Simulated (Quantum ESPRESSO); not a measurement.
# Li2O (Fm-3m): phonons by level of theory, part 5 of 5

How much do the vibrations of Li2O (Fm-3m) move from one level of theory to another?

Quantum ESPRESSO 7.5; DFT LDA, scalar-relativistic, plane waves, PseudoDojo norm-conserving pseudopotentials.

So far, mean static dielectric tensor (ions relaxed, fixed cell): step 6 (modes with the sum rule) 6.89; step 11 (PBE PseudoDojo norm-conserving, cell volume +9.0 %) 7.76; step 18 (PBE D3(BJ) GBRV ultrasoft, cell volume +2.1 %, cutoff 45 Ry) 6.84.

## Step 19: A frozen mode, PBE+D3(BJ), GBRV ultrasoft

Level of this step: DFT PBE+D3(BJ), scalar-relativistic, plane waves, GBRV ultrasoft pseudopotentials (Quantum ESPRESSO).

The atoms are moved along one mode, by 0.015 Å at most in any Cartesian component, and the restoring forces give its frequency without the response code: a check of the response kernel of this functional.

frozen.in

```
 &control
    calculation='scf',
    prefix='x',
    outdir='./tmp',
    pseudo_dir='./pseudo',
    tprnfor=.true.,
 /
 &system
    ibrav=2,
    celldm(1)=8.54580344,
    nat=3,
    ntyp=2,
    ecutwfc=45.0,
    ecutrho=270.0,
    occupations='fixed',
    nbnd=8,
    vdw_corr='grimme-d3',
    dftd3_version=4,
    dftd3_threebody=.false.,
 /
 &electrons
    conv_thr=1.0d-11,
    mixing_beta=0.7,
    electron_maxstep=100,
 /
ATOMIC_SPECIES
 Li      6.9400  Li.upf
 O      15.9990  O.upf
ATOMIC_POSITIONS crystal
 Li     0.753316937   0.753316937   0.746683063
 Li     0.246683063   0.246683063   0.253316937
 O      0.000000000   0.000000000   0.000000000
K_POINTS automatic
 8 8 8 0 0 0
```

Started as:

```sh
> OMP_NUM_THREADS=1 mpirun -n 4 pw.x -nk 4 -in frozen.in > frozen.out
```

Log:

```text
[banners, grids, parts of the stress and lines that vanish by symmetry left out]
[banner, memory and clock lines left out]
Program PWSCF v.7.5

[...]
kinetic-energy cutoff     =      45.0000  Ry
     charge density cutoff     =     270.0000  Ry
     scf convergence threshold =      1.0E-11
[...]
Exchange-correlation= SLA  PW   PBE  PBE
                           (   1   4   3   4   0   0   0)
[...]
8 Sym. Ops., with inversion, found
[...]
number of k points=    95
[...]
End of self-consistent calculation
[...]
highest occupied, lowest unoccupied level (ev):     3.2597    8.3557
!    total energy              =     -61.56539898 Ry
[...]
convergence has been achieved in  15 iterations
[...]
atom    1 type  1   force =     0.00000000    0.00000000   -0.00467489
     atom    2 type  1   force =     0.00000000    0.00000000    0.00467489
     atom    3 type  2   force =     0.00000000    0.00000000    0.00000000
     Total force =     0.006611     Total SCF correction =     0.000000

     XML data file, charge density, pseudopotentials, collected wavefunctions
```

Elapsed: 3.6 s, on 4 MPI ranks of Arm Neoverse V2, shared host; 14 s of CPU time.

Read from the output:

| Item | Value |
| --- | --- |
| gap on the k-mesh | 5.096 eV |
| frequency from the forces | 560.3 cm⁻¹ |
| frequency from linear response | 560.7 cm⁻¹ |

The forces give 560.3 cm⁻¹ against 560.7 cm⁻¹ from linear response after the sum rule and 560.1 cm⁻¹ before it.

## Step 20: Check by a frozen phonon, PBE+D3(BJ), GBRV ultrasoft

The atoms are moved along one mode, by 0.015 Å at most in any Cartesian component, and the restoring forces give its frequency without the response code: a check of the response kernel of this functional.

frozen.in: that of step 19 with these lines changed.

```diff
@@ -29,5 +29,5 @@
 ATOMIC_POSITIONS crystal
- Li     0.753316937   0.753316937   0.746683063
- Li     0.246683063   0.246683063   0.253316937
- O      0.000000000   0.000000000   0.000000000
+ Li     0.746346730   0.747019396   0.753653270
+ Li     0.246346730   0.247019396   0.253653270
+ O      0.003169527   0.002585611  -0.003169527
 K_POINTS automatic
```

Log:

```text
[banners, grids, parts of the stress and lines that vanish by symmetry left out]
[banner, memory and clock lines left out]
Program PWSCF v.7.5

[...]
kinetic-energy cutoff     =      45.0000  Ry
     charge density cutoff     =     270.0000  Ry
     scf convergence threshold =      1.0E-11
[...]
Exchange-correlation= SLA  PW   PBE  PBE
                           (   1   4   3   4   0   0   0)
[...]
2 Sym. Ops. (no inversion) found
[...]
number of k points=   150
[...]
End of self-consistent calculation
[...]
highest occupied, lowest unoccupied level (ev):     3.2307    8.3546
!    total energy              =     -61.56534706 Ry
[...]
convergence has been achieved in  14 iterations
[...]
atom    1 type  1   force =    -0.00003914   -0.00035129    0.00344882
     atom    2 type  1   force =     0.00003914   -0.00035129    0.00344882
     atom    3 type  2   force =     0.00000000    0.00070258   -0.00689764
     Total force =     0.008492     Total SCF correction =     0.000000

     XML data file, charge density, pseudopotentials, collected wavefunctions
```

Elapsed: 4.9 s, on 4 MPI ranks; 19 s of CPU time.

This step gave:

| Property | Result |
| --- | --- |
| gap on the k-mesh | 5.124 eV |
| frequency from the forces | 481.3 cm⁻¹ |
| frequency from linear response | 481.6 cm⁻¹ |

The forces give 481.3 cm⁻¹ against 481.6 cm⁻¹ from linear response after the sum rule and 481.2 cm⁻¹ before it.

## Step 21: All levels side by side

Simple sum rule. Levels:

```
functional                  potentials  ecutwfc (Ry)  k mesh  volume (Å³/atom)  pressure (GPa)  gap (eV)  optical mode 1 (cm⁻¹)  optical mode 2 (cm⁻¹)  optical mode 3 (cm⁻¹)  optical mode 4 (cm⁻¹)  optical mode 5 (cm⁻¹)  optical mode 6 (cm⁻¹)  mean ε∞  CPU time (s)
       LDA  PseudoDojo norm-conserving            84   8x8x8             7.549           -0.03     4.984                    481                    481                    481                  562.8                  562.8                  562.8    2.897           163
       PBE  PseudoDojo norm-conserving            84   8x8x8              8.23           -0.03     5.002                  425.8                  425.8                  425.8                  521.8                  521.8                  521.8    2.903         227.9
PBE+D3(BJ)              GBRV ultrasoft            45   8x8x8             7.707             0.1     5.126                  481.6                  481.6                  481.6                  560.7                  560.7                  560.7    2.893          93.4
```

## Step 22: Outcome

| Item | Value |
| --- | --- |
| space group after relaxation | Fm-3m |
| volume per atom | 7.55 Å³ |
| gap on the k-mesh | 4.98 eV |
| highest optical zone-centre mode (no LO-TO term) | 562.8 cm⁻¹ |
| lowest optical zone-centre mode | 481.0 cm⁻¹ |
| highest mode moved by the LO-TO term | 741.9 cm⁻¹ |
| mean high-frequency dielectric constant | 2.90 |
| largest Born charge in size (third of the trace) | 1.78 e |
| mean static dielectric constant | 6.89 |
| imaginary optical modes at the zone centre, first level (no q mesh in this session) | none |
| highest listed optical mode, LDA with PseudoDojo NC | 562.8 cm⁻¹ |
| highest listed optical mode, PBE with PseudoDojo NC | 521.8 cm⁻¹ |
| highest listed optical mode, PBE+D3(BJ) with GBRV ultrasoft | 560.7 cm⁻¹ |

Counted from their means, the levels span 8.7 % in volume and 7.5 % in the highest listed mode. Levels with a larger cell give a softer mode. Left out of this account: rVV10 with GBRV ultrasoft, since it is gradient-corrected and no frozen-mode check or second program bears its response out. What is said of the levels holds for those shown. At the LDA level the optical modes of Li2O (Fm-3m) at the zone centre (no LO-TO term) run from 481 to 563 cm⁻¹. Along the directions run, the highest mode that the macroscopic field moves lies at 742 cm⁻¹. Lattice motion raises the mean dielectric constant from 2.897 to 6.890. The Born charge of O is -1.778 e against a formal charge of -2, somewhat under it. Of the 6 optical modes, 3 are infrared active alone and 3 are Raman active alone; inversion symmetry keeps the two sets apart. These are harmonic frequencies at zero temperature: anharmonic shifts and linewidths and thermal expansion are left out.

Computed beside measured:

```
              quantity  measured  LDA PseudoDojo norm-conserving, Quantum ESPRESSO  PBE PseudoDojo norm-conserving, Quantum ESPRESSO  PBE D3(BJ) GBRV ultrasoft, Quantum ESPRESSO
Raman mode, T2g (cm⁻¹)       520                                      563 (+8.2 %)                                      522 (+0.3 %)                                 561 (+7.8 %)
```

Measured values from arxiv:2306.08735 (2023).

How well it matches: The Raman mode is off by +8.2 % at LDA PseudoDojo norm-conserving, Quantum ESPRESSO: a clear miss. Of the levels listed, nearest comes PBE PseudoDojo norm-conserving, Quantum ESPRESSO (+0.3 %). The grades are ours: good and fair within 3 and 7 % for the Raman mode. For Raman mode the calculation has a static lattice, without zero-point motion or thermal expansion.

[Host names and launcher messages were left out of these logs when they were recorded.]

[Logs are printed without paths, hosts, clocks, repeated set-up lines and the standing remarks that a program may print on its own settings, such as how far it seeks lower states.]

[Hosts, paths, dates, database ids (printed as entryN), source tags and the programs' standing remarks are cut or masked in the printed files.]
